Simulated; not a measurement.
# Collinear magnetic orders of hypothetical CrNiSe2

Does hypothetical CrNiSe2 prefer parallel or opposed moments?

Calculated with an electronic-structure code; PBE; plane-wave spin-polarised DFT, collinear, default PAW files, relaxation of atoms and cell.

## 1. The structure

It takes space group R-3m (No. 166, trigonal). Conventional cell: a = 3.160 Å, b = 3.160 Å, c = 19.380 Å, α = 90.00°, β = 90.00°, γ = 120.00°. Nearest to Cr lie 6 Se at 2.12 Å. Ni has 2 Se at 2.16 Å nearest. Se has 3 Cr at 2.12 Å and 1 Ni at 2.16 Å nearest. invented: CrPdO2 (R-3m) with Se for O, Ni for Pd. Farther neighbours and most contacts between anions are not listed.

Structure file:

```cif
data_structure
_symmetry_space_group_name_H-M 'R-3m:H'
_symmetry_Int_Tables_number 166
_cell_length_a 3.1596
_cell_length_b 3.1596
_cell_length_c 19.3797
_cell_angle_alpha 90.000
_cell_angle_beta 90.000
_cell_angle_gamma 120.000
_cell_volume 167.55
loop_
_atom_site_label
_atom_site_type_symbol
_atom_site_symmetry_multiplicity
_atom_site_Wyckoff_symbol
_atom_site_fract_x
_atom_site_fract_y
_atom_site_fract_z
_atom_site_occupancy
Cr1 Cr 3 b 0.66667 0.33333 0.83333 1
Ni1 Ni 3 a 0.00000 0.00000 0.00000 1
Se1 Se 6 c 0.00000 0.00000 0.88867 1
```

## 2. A first, coarse relaxation

Cell and atoms are relaxed together, until forces and stress fall under their thresholds.

The input, input.yaml:

```yaml
crystal:
  lattice:
    - [1.579786, 0.91209, 6.459916]
    - [-1.579786, 0.91209, 6.459916]
    - [0.0, -1.82418, 6.459916]
  atoms:
    - { symbol: Cr, position: [0.5, 0.5, 0.5], spin: 3.0 }
    - { symbol: Ni, position: [0.0, 0.0, 0.0], spin: 2.0 }
    - { symbol: Se, position: [0.88867409, 0.88867409, 0.88867409] }
    - { symbol: Se, position: [0.11132591, 0.11132591, 0.11132591] }
magnetization:
  spin_polarized: true
kpoints:
  mp_grid: { grid: [8, 8, 8] }
hamiltonian:
  xc: pbe
scf:
  occupations: { method: fermi_dirac, width: 0.05 }
  lower_state_search: "off"
relax:
  adjacent_minimum: "off"
  f_tol: 0.05
  max_steps: 40
  cell: { stress_tol: 0.5 }
```

On the command line:

```sh
dft run input.yaml --threads 2 --pin off --max-ram 5120MiB --backend cpu --events-out ev --progress --plain --runs-dir out
```

Numbers of over 12 decimals in the logs are rounded to 6 here.

Output:

```text
basis.fft_grid_basis auto: the FFT boxes are laid along the combinations [[1, 0, -1], [0, 1, -1], [0, 0, 1]] of the cell's own vectors, 3.160, 3.160 and 6.713 Å long. The dense box has 24×24×45 points. Along the cell's own vectors, as sized, it would have 45×45×45, 3.52 times as many. Of the 12 symmetry operations that the crystal satisfies within crystal.symmetry.tolerance (time reversal apart; of a slab, those that [...]
Engine: dft, aarch64-unknown-linux-gnu
Pseudopotentials: kind: paw
Pseudopotential: Cr, paw, valence charge 14, recommended cutoff 420 eV (normal), Cr.paw
Pseudopotential: Ni, paw, valence charge 18, recommended cutoff 420 eV (normal), Ni.paw
Pseudopotential: Se, paw, valence charge 16, recommended cutoff 420 eV (normal), Se.paw
Functional definition: PBE
  parameter kappa = 0.804
  parameter beta = 0.066725
  exchange = pbe_x(kappa = kappa, mu = beta*pi^2/3)
  correlation = pbe_c(beta = beta)
Crystal: 4 atoms, lattice volume = 55.849 Å³
Basis set: ecut = 420 eV, 1077 PW (Γ), FFT grids on a1−a3, a2−a3, a3, exchange–correlation on 48×48×90 points (8 copies of the dense FFT grid, shifted against one another)
Bands: 42, of which v1, the nominal top of the filled ones, is band 32 counted from 1 (31 counted from 0)
Symmetry: 12 space group operations
Space group: R-3m (ITA 166), of the structure as read, at distance tolerance 3.8e-5 Å
Magnetic group: BNS 166.97 (UNI 1327), of the structure as read, at distance tolerance 3.8e-5 Å
k-points: 65 of 512
Non-local potential: Cr, projectors of the file, l = 0: 3, l = 1: 2, l = 2: 3, l = 3: 1
Non-local potential: Ni, projectors of the file, l = 0: 3, l = 1: 2, l = 2: 3, l = 3: 1
Non-local potential: Se, projectors of the file, l = 0: 2, l = 1: 2, l = 2: 3, l = 3: 1
PAW form: soft (Blöchl's): semilocal exchange-correlation on the pseudo side does not see the compensation charge
PAW one-centre angular grid: Cr, 590 points (default); XC on 64 Gauss nodes
PAW one-centre angular grid: Ni, 590 points (default); XC on 64 Gauss nodes
PAW one-centre angular grid: Se, 590 points (default); XC on 64 Gauss nodes
Initial density: superposition of atomic densities (chi_scale 0.1, normalization cell, long waves kept (reshape's long-wave potential 0.04 eV rms))
Starting moments: Σ|m| = 5 μB on 2 of 4 sites
Initial wavefunctions: pseudopotential atomic-orbital guess
Functional: x = pbe(κ = 0.804, μ = 0.219515), c = pbe(β = 0.066725)
SCF iter   1: F=—  HF=-20152.947715 eV  |F-HF|=—  |Δ(HF+E_count)|=         —  Δρ=2.14e-1 (↑3.62e-2 ↓2.14e-1)  dr2=2.05e1  dr2_m=6.21e0  M=2.258 μB ∫|m|=2.436 μB  β_m=0.30  ethr=3.10e-3  ⟨swp⟩=6.4  Hψ=20865  notcnv=0  defer=7
preconditioner: auto → Kerker (q_TF=auto, 2.791 Å⁻¹)  [metal: Δε(μ)=0.039 eV  Ē_g=11.351 eV  σ=0.050 eV  W_gap=0.19  n_scr=22 (ndim 8)  ℏωp=26.3 eV  f_vac=0.000  D(μ)=1.97/eV (n_scr^D=16)]
spin=Collinear: Kerker preconditioning applied to the charge; magnetization (m = ρ↑ − ρ↓) channel mixes plain (no charge-response kernel on spin).
SCF iter   2: F=—  HF=-20151.179867 eV  |F-HF|=—  |Δ(HF+E_count)|=    1.77e0  Δρ=9.30e-2 (↑8.30e-2 ↓9.30e-2)  dr2=1.73e1  dr2_m=8.94e-1  M=3.360 μB ∫|m|=3.543 μB  β_m=0.30  ethr=3.10e-3  ⟨swp⟩=3.2  Hψ=12410  notcnv=0  defer=459
SCF iter   3: F=—  HF=-20150.780603 eV  |F-HF|=—  |Δ(HF+E_count)|=   3.99e-1  Δρ=1.38e-1 (↑6.43e-2 ↓1.38e-1)  dr2=6.26e0  dr2_m=4.46e0  M=2.297 μB ∫|m|=2.597 μB  β_m=0.30  ethr=3.10e-3  ⟨swp⟩=2.6  Hψ=11473  notcnv=0  defer=405
Mixer restart at iter 3: flushing history
spin-set hold released at iteration 3 (the charge has settled, or the pull on large starting moments outlasts its swing): the magnetisation degrees of freedom join the quasi-Newton model from the next iteration; the mixer history was flushed
[...]
relax step   4: F+E_penalty+E_count = -20155.96015796 eV  Δ(F+E_penalty+E_count) = -5.062e-1 eV  max|allowed force component| = 2.968e-1 eV/Å  Δτ_max = 0.0006 Å  P = +4.074 GPa  Ω = 75.432 Å³  energy of the carried Pulay correction = -9.897e-3 eV  (14 SCF iters, dr2 threshold 4.00e-7 eV, accepted)
[...]
relax step   6: F+E_penalty+E_count = -20155.99922324 eV  Δ(F+E_penalty+E_count) = -2.611e-3 eV  max|allowed force component| = 2.253e-2 eV/Å  Δτ_max = 0.0089 Å  P = +0.068 GPa  Ω = 78.685 Å³  energy of the carried Pulay correction = -1.127e-2 eV  (9 SCF iters, dr2 threshold 4.00e-7 eV, accepted)
[...]
relax step   8: F+E_penalty+E_count = -20156.12286648 eV  Δ(F+E_penalty+E_count) = -2.264e-2 eV  max|allowed force component| = 1.365e-2 eV/Å  Δτ_max = 0.0090 Å  P = +0.974 GPa  Ω = 80.902 Å³  energy of the carried Pulay correction = -5.376e-4 eV  (11 SCF iters, dr2 threshold 4.00e-7 eV, accepted)
[...]
relax step  10: F+E_penalty+E_count = -20156.12843885 eV  Δ(F+E_penalty+E_count) = -8.874e-4 eV  max|allowed force component| = 1.780e-2 eV/Å  Δτ_max = 0.0000 Å  P = -0.039 GPa  Ω = 82.689 Å³  stress off target by 6.98e-2 GPa  SCF on the basis re-selected at this cell (its energy is not comparable with the rows above)  (10 SCF iters)
basis re-selected at this cell: Δ(F+E_penalty+E_count) = -8.874e-4 eV, ΔP = -0.022 GPa vs the last step (what re-selecting the basis moved, of the pressure what is left beyond the Pulay correction that the steps carried, after the strain that the cell walked since its last selection, with what the two solves' SCF thresholds leave and, on support functions, any second-order correction that the steps lacked; it is no measure of the basis error at this ecutwfc). The dense FFT grid was sized anew with the basis: this SCF ran on 25×25×54 points, the steps before it on 24×24×54, so part of this shift can come from that change (see relax.cell in the input reference). [rest of the remark cut]
SCF converged after 10 iterations
Magnetization: 2.0530 μB (33.0265 up, 30.9735 down)
Absolute magnetization: 4.1903 μB (∫|ρ↑−ρ↓|, with the PAW one-centre terms)
Spin contamination: 0.8735 ħ² per cell (⟨S²⟩ above its minimum at these occupations)
Per-site moments (μB) at R_I (Å): [(2.730762, 1.036805), (-0.780009, 0.929779), (-0.081955, 0.929779), (-0.081955, 0.929779)]
Free energy (F): -20156.128439 eV
Harris-Foulkes:  -20156.128439 eV  (|F-HF|=7.64e-11)
Internal energy: -20156.097241 eV  (E = F + TS)
E sigma→0 (E₀):  -20156.112840 eV
Entropy (-TS):   -0.031197 eV (-7.799 meV/atom)
Fermi energy:    9.443902 eV
--- Per-component energies (eV) ---
  E_band       = -1434.004071
  E_kinetic    = 861.592428
  E_local      = -11297.452891  (includes V_loc(G=0)·N_el)
  E_nonlocal   = -462.662635
  E_hartree    = 5144.892434
  E_xc         = -429.282990
  E_vxc        = -478.964035  (∫ρ·V_xc dr)
  E_paw        = -6659.018535  (= ΣΔE_a)
  E_vpaw       = -346.302878  (= ΣTr[D̂ρ^β])
  E_aug_tail   = -0.000194  (compensation charges beyond the density's cutoff)
  E_ewald      = -7314.164859
  E_smearing   = -0.031197  (= −TS)
  E_closure    = -0.000000  (closes the sum)
  Σ components = -20156.128439   (vs F -20156.128439, Δ=0.00e0)
--- Forces (eV/Å), atoms counted from 1 ---
  atom   1  Cr     0.00000000     0.00000000     0.00000000
  atom   2  Ni     0.00000000     0.00000000     0.00000000
  atom   3  Se     0.00000000    -0.00000000    -0.01780400
  atom   4  Se    -0.00000000     0.00000000     0.01780400
  max |Σ_I F_I| component: 2.31e-18 eV/Å
--- Stress (GPa, compression-positive) ---
       -0.069849       0.000000      -0.000000
        0.000000      -0.069849       0.000000
       -0.000000       0.000000       0.021482
  P = ⅓ Tr σ = -0.0394 GPa (-0.394 kbar)
--- Relaxed structure (8 steps of the walk, 8 accepted, 2 SCFs on fresh bases) ---
  F+E_penalty+E_count = -20156.12843885 eV   max|allowed force component| = 1.780e-2 eV/Å   (the final SCF, on the basis selected at the relaxed cell)
  cell:  # Å, volume = 82.6889 Å³
    - [1.806918, 1.043225, 7.311045]
    - [-1.806918, 1.043225, 7.311045]
    - [0, -2.086449, 7.311045]
  atoms:
    - { symbol: Cr, position: [0.5, 0.5, 0.5] }
    - { symbol: Ni, position: [-1.832202418158394e-19, -1.832202418158392e-19, -1.8322024181583913e-19] }
    - { symbol: Se, position: [0.897233, 0.897233, 0.897233] }
    - { symbol: Se, position: [0.102767, 0.102767, 0.102767] }
```

It took 2.1 min on 2 threads of Arm Neoverse V1, shared host; peak memory 0.62 GiB; 4.2 min of CPU time.

The steps of the relaxation:

| step | energy less that of the first step (eV) | largest force component (eV/Å) | pressure (GPa) | volume (Å³) |
| --- | --- | --- | --- | --- |
| 1 | 0.0000 | 9.0418 | 72.94 | 55.85 |
| 2 | -3.5231 | 3.1028 | 36.08 | 61.73 |
| 3 | -4.7637 | 1.0200 | 17.22 | 67.13 |
| 4 | -5.2700 | 0.2968 | 4.07 | 75.43 |
| 5 | -5.3064 | 0.0988 | -0.26 | 79.28 |
| 6 | -5.3091 | 0.0225 | 0.07 | 78.68 |
| 7* | -5.4101 | 0.0262 | 2.52 | 78.68 |
| 8 | -5.4327 | 0.0136 | 0.97 | 80.90 |
| 9 | -5.4374 | 0.0177 | -0.02 | 82.69 |
| 10* | -5.4383 | 0.0178 | -0.04 | 82.69 |

Relaxation steps marked * repeat the geometry before them on a plane-wave basis chosen anew for their cell, so energy and pressure can jump there.

Forces are held to the 12 operations that the run works with; a distortion that breaks them can't arise in this run.

| cell as run | before | after | change |
| --- | --- | --- | --- |
| a (Å) | 6.713 | 7.603 | +13.3 % |
| b (Å) | 6.713 | 7.603 | +13.3 % |
| c (Å) | 6.713 | 7.603 | +13.3 % |
| α (°) | 27.22 | 27.50 | +1.0 % |
| β (°) | 27.22 | 27.50 | +1.0 % |
| γ (°) | 27.22 | 27.50 | +1.0 % |
| volume (Å³/atom) | 13.96 | 20.67 | +48.1 % |

The atoms that moved most (Å, as changes of fractional coordinates times the final cell):

| atom | dx | dy | dz | length |
| --- | --- | --- | --- | --- |
| Se3 | 0.000 | 0.000 | 0.188 | 0.188 |
| Se4 | 0.000 | 0.000 | -0.188 | 0.188 |

Final coordinates:

```xyz
4
Lattice="1.8069 1.0432 7.3110 -1.8069 1.0432 7.3110 0.0000 -2.0864 7.3110" Properties=species:S:1:pos:R:3 pbc="T T T"
Cr    0.0000    0.0000   10.9666
Ni    0.0000    0.0000    0.0000
Se    0.0000    0.0000   19.6791
Se    0.0000    0.0000    2.2540
```

The relaxation ends with a largest force component of 0.018 eV/Å and a pressure of -0.04 GPa.

## 3. Relaxing the structure

This relaxation starts from the cell in which the run before ended, with a plane-wave basis chosen for that cell.

input.yaml, the sections that differ from step 2:

```yaml
crystal:
  lattice:
    - [1.80691818, 1.0432247, 7.31104531]
    - [-1.80691818, 1.0432247, 7.31104531]
    - [0.0, -2.08644939, 7.31104531]
  atoms:
    - { symbol: Cr, position: [0.5, 0.5, 0.5], spin: 3.0 }
    - { symbol: Ni, position: [0.0, 0.0, 0.0], spin: 2.0 }
    - { symbol: Se, position: [0.89723272, 0.89723272, 0.89723272] }
    - { symbol: Se, position: [0.10276728, 0.10276728, 0.10276728] }
kpoints:
  mp_grid: { grid: [10, 10, 10] }
relax:
  adjacent_minimum: "off"
  f_tol: 0.01
  max_steps: 60
  cell: {}
# magnetization, hamiltonian, scf: as in step 2
```

Output:

```text
[...]
Crystal: 4 atoms, lattice volume = 82.689 Å³
Basis set: ecut = 420 eV, 1603 PW (Γ), FFT grids on a1−a3, a2−a3, a3, exchange–correlation on 50×50×108 points (8 copies of the dense FFT grid, shifted against one another)
Bands: 42, of which v1, the nominal top of the filled ones, is band 32 counted from 1 (31 counted from 0)
Symmetry: 12 space group operations
[...]
k-points: 116 of 1000
[...]
Starting moments: Σ|m| = 5 μB on 2 of 4 sites
[...]
SCF iter   1: F=—  HF=-20158.927352 eV  |F-HF|=—  |Δ(HF+E_count)|=         —  Δρ=1.93e-1 (↑3.44e-2 ↓1.93e-1)  dr2=2.78e1  dr2_m=7.09e0  M=2.495 μB ∫|m|=3.376 μB  β_m=0.30  ethr=3.10e-3  ⟨swp⟩=5.8  Hψ=34270  notcnv=0  defer=13
[...]
SCF iter  19: F=-20156.066364 eV  HF=-20156.066364 eV  |F-HF|=1.62e-8  |Δ(HF+E_count)|=   1.47e-8  Δρ=3.05e-6 (↑1.47e-6 ↓3.05e-6)  dr2=1.92e-8  dr2_m=8.38e-10  M=3.483 μB ∫|m|=3.955 μB  ethr=1.56e-10  ⟨swp⟩=3.0  Hψ=29035  notcnv=0
SCF 1 converged in 19 iterations: F = -20156.066364 eV  dr2 = 1.92e-8
[...]
relax step   1: F+E_penalty+E_count = -20156.06636414 eV  Δ(F+E_penalty+E_count) = +0.000e0 eV  max|allowed force component| = 4.523e-2 eV/Å  Δτ_max = 0.0000 Å  P = +0.018 GPa  Ω = 82.689 Å³  (19 SCF iters, dr2 threshold 1.00e-7 eV, accepted)
[...]
relax step   2: F+E_penalty+E_count = -20156.06670043 eV  Δ(F+E_penalty+E_count) = -3.363e-4 eV  max|allowed force component| = 2.489e-2 eV/Å  Δτ_max = 0.0008 Å  P = +0.016 GPa  Ω = 82.532 Å³  energy of the carried Pulay correction = +3.075e-5 eV  (7 SCF iters, dr2 threshold 3.18e-7 eV, accepted)
[...]
relax step   4: F+E_penalty+E_count = -20156.06672883 eV  Δ(F+E_penalty+E_count) = +2.560e-5 eV  max|allowed force component| = 8.283e-3 eV/Å  Δτ_max = 0.0000 Å  P = +0.025 GPa  Ω = 82.502 Å³  stress off target by 3.63e-2 GPa  SCF on the basis re-selected at this cell (its energy is not comparable with the rows above)  (9 SCF iters)
basis re-selected at this cell: Δ(F+E_penalty+E_count) = +2.560e-5 eV, ΔP = -0.000 GPa vs the last step (what re-selecting the basis moved, of the pressure what is left beyond the Pulay correction that the steps carried, after the strain that the cell walked since its last selection, with what the two solves' SCF thresholds leave and, on support functions, any second-order correction that the steps lacked; it is no m [...]
SCF converged after 9 iterations
Magnetization: 3.4781 μB (33.7391 up, 30.2609 down)
Absolute magnetization: 3.9370 μB (∫|ρ↑−ρ↓|, with the PAW one-centre terms)
[...]
Per-site moments (μB) at R_I (Å): [(2.712920, 1.035753), (0.603242, 0.931831), (-0.068729, 0.931831), (-0.068729, 0.931831)]
Free energy (F): -20156.066729 eV
[...]
Internal energy: -20156.036026 eV  (E = F + TS)
E sigma→0 (E₀):  -20156.051377 eV
Entropy (-TS):   -0.030703 eV (-7.676 meV/atom)
Fermi energy:    9.431017 eV
[...]
--- Forces (eV/Å), atoms counted from 1 ---
  atom   1  Cr    -0.00000000     0.00000000    -0.00000000
  atom   2  Ni    -0.00000000     0.00000000     0.00000000
  atom   3  Se    -0.00000000     0.00000000     0.00828299
  atom   4  Se     0.00000000    -0.00000000    -0.00828299
  max |Σ_I F_I| component: 4.63e-18 eV/Å
--- Stress (GPa, compression-positive) ---
        0.018854       0.000000      -0.000000
        0.000000       0.018854       0.000000
       -0.000000       0.000000       0.036335
  P = ⅓ Tr σ = 0.0247 GPa (0.247 kbar)
--- Relaxed structure (3 steps of the walk, 3 accepted, 1 SCFs on fresh bases) ---
[...]
cell:  # Å, volume = 82.5018 Å³
    - [1.803199, 1.041077, 7.324623]
    - [-1.803199, 1.041077, 7.324623]
    - [0, -2.082155, 7.324623]
  atoms:
    - { symbol: Cr, position: [0.5, 0.5, 0.5] }
    - { symbol: Ni, position: [0, 0, 0] }
    - { symbol: Se, position: [0.897197, 0.897197, 0.897197] }
    - { symbol: Se, position: [0.102803, 0.102803, 0.102803] }
```

Wall time 93 s (2 threads); peak memory 0.8 GiB.

Relaxation path:

| step | energy less that of the first step (eV) | largest force component (eV/Å) | pressure (GPa) | volume (Å³) |
| --- | --- | --- | --- | --- |
| 1 | 0.0000 | 0.0452 | 0.02 | 82.69 |
| 2 | -0.0003 | 0.0249 | 0.02 | 82.53 |
| 3 | -0.0004 | 0.0082 | 0.02 | 82.50 |
| 4* | -0.0004 | 0.0083 | 0.02 | 82.50 |

Relaxation steps marked * repeat the geometry before them on a plane-wave basis chosen anew for their cell, so energy and pressure can jump there.

Forces are held to the 12 operations that the run works with; a distortion that breaks them can't arise in this run.

| conventional cell, symmetrised | before | after | change |
| --- | --- | --- | --- |
| a (Å) | 3.614 | 3.606 | -0.2 % |
| b (Å) | 3.614 | 3.606 | -0.2 % |
| c (Å) | 21.933 | 21.974 | +0.2 % |
| volume (Å³/atom) | 20.67 | 20.63 | -0.2 % |

Final coordinates:

```xyz
4
Lattice="1.8032 1.0411 7.3246 -1.8032 1.0411 7.3246 0.0000 -2.0822 7.3246" Properties=species:S:1:pos:R:3 pbc="T T T"
Cr    0.0000    0.0000   10.9869
Ni    0.0000    0.0000    0.0000
Se    0.0000    0.0000   19.7149
Se    0.0000    0.0000    2.2590
```

## 4. Run 1 (ferro ++)

The first start has every moment pointing the same way.

input.yaml, the sections that differ from step 3:

```yaml
crystal:
  lattice:
    - [1.80319909, 1.04107748, 7.32462304]
    - [-1.80319909, 1.04107748, 7.32462304]
    - [0.0, -2.08215496, 7.32462304]
  atoms:
    - { symbol: Cr, position: [0.5, 0.5, 0.5], spin: 3.0 }
    - { symbol: Ni, position: [0.0, 0.0, 0.0], spin: 2.0 }
    - { symbol: Se, position: [0.89719677, 0.89719677, 0.89719677] }
    - { symbol: Se, position: [0.10280323, 0.10280323, 0.10280323] }
checkpoint:
  write: ground.run
  compress: false
  write_wavefunctions: false
  write_every: 100000
# magnetization, kpoints, hamiltonian, scf: as in step 3
# relax: removed
```

Output:

```text
[...]
Crystal: 4 atoms, lattice volume = 82.502 Å³
Basis set: ecut = 420 eV, 1603 PW (Γ), FFT grids on a1−a3, a2−a3, a3
Bands: 42, of which v1, the nominal top of the filled ones, is band 32 counted from 1 (31 counted from 0)
Symmetry: 12 space group operations
[...]
k-points: 116 of 1000
[...]
Starting moments: Σ|m| = 5 μB on 2 of 4 sites
[...]
SCF iter   1: F=—  HF=-20158.942056 eV  |F-HF|=—  |Δ(HF+E_count)|=         —  Δρ=1.94e-1 (↑3.46e-2 ↓1.94e-1)  dr2=2.78e1  dr2_m=7.09e0  M=2.493 μB ∫|m|=3.370 μB  β_m=0.30  ethr=3.10e-3  ⟨swp⟩=5.8  Hψ=34276  notcnv=0  defer=12
[...]
SCF iter  19: F=-20156.066742 eV  HF=-20156.066742 eV  |F-HF|=2.95e-10  |Δ(HF+E_count)|=   2.38e-8  Δρ=1.21e-6 (↑7.54e-7 ↓1.21e-6)  dr2=2.08e-9  dr2_m=2.84e-10  M=3.478 μB ∫|m|=3.949 μB  ethr=1.56e-10  ⟨swp⟩=1.9  Hψ=21754  notcnv=0
SCF 1 converged in 19 iterations: F = -20156.066742 eV  dr2 = 2.08e-9
[...]
SCF converged after 19 iterations
Magnetization: 3.4781 μB (33.7391 up, 30.2609 down)
Absolute magnetization: 3.9370 μB (∫|ρ↑−ρ↓|, with the PAW one-centre terms)
[...]
Per-site moments (μB) at R_I (Å): [(2.712926, 1.035753), (0.603248, 0.931831), (-0.068728, 0.931831), (-0.068728, 0.931831)]
Free energy (F): -20156.066742 eV
[...]
Internal energy: -20156.036039 eV  (E = F + TS)
E sigma→0 (E₀):  -20156.051391 eV
Entropy (-TS):   -0.030703 eV (-7.676 meV/atom)
Fermi energy:    9.431029 eV
[...]
```

Run time: 36 s. Hardware: 2 threads; peak memory 0.75 GiB; 70 s of CPU time.

Site moment by atom:

| atom | site moment (μB) |
| --- | --- |
| Cr1 | 2.71 |
| Ni2 | 0.60 |
| Se3 | -0.07 |
| Se4 | -0.07 |

The run ends ferromagnetic, with moments up to 2.71 μB.

(Part 1 of 2 ends here.)

[Logs and program files are shortened in this print: banners, set-up blocks, solver, clock and traceback lines can be left out without a mark of their own.]

[Logs are printed without paths, hosts, clocks, repeated set-up lines and the standing remarks that a program may print on its own settings, such as how far it seeks lower states.]

[Hosts, paths, dates, database ids (printed as entryN), source tags and the programs' standing remarks are cut or masked in the printed files.]

[Where a cell is said to come from a database of computed structures, the database is the Materials Project.]
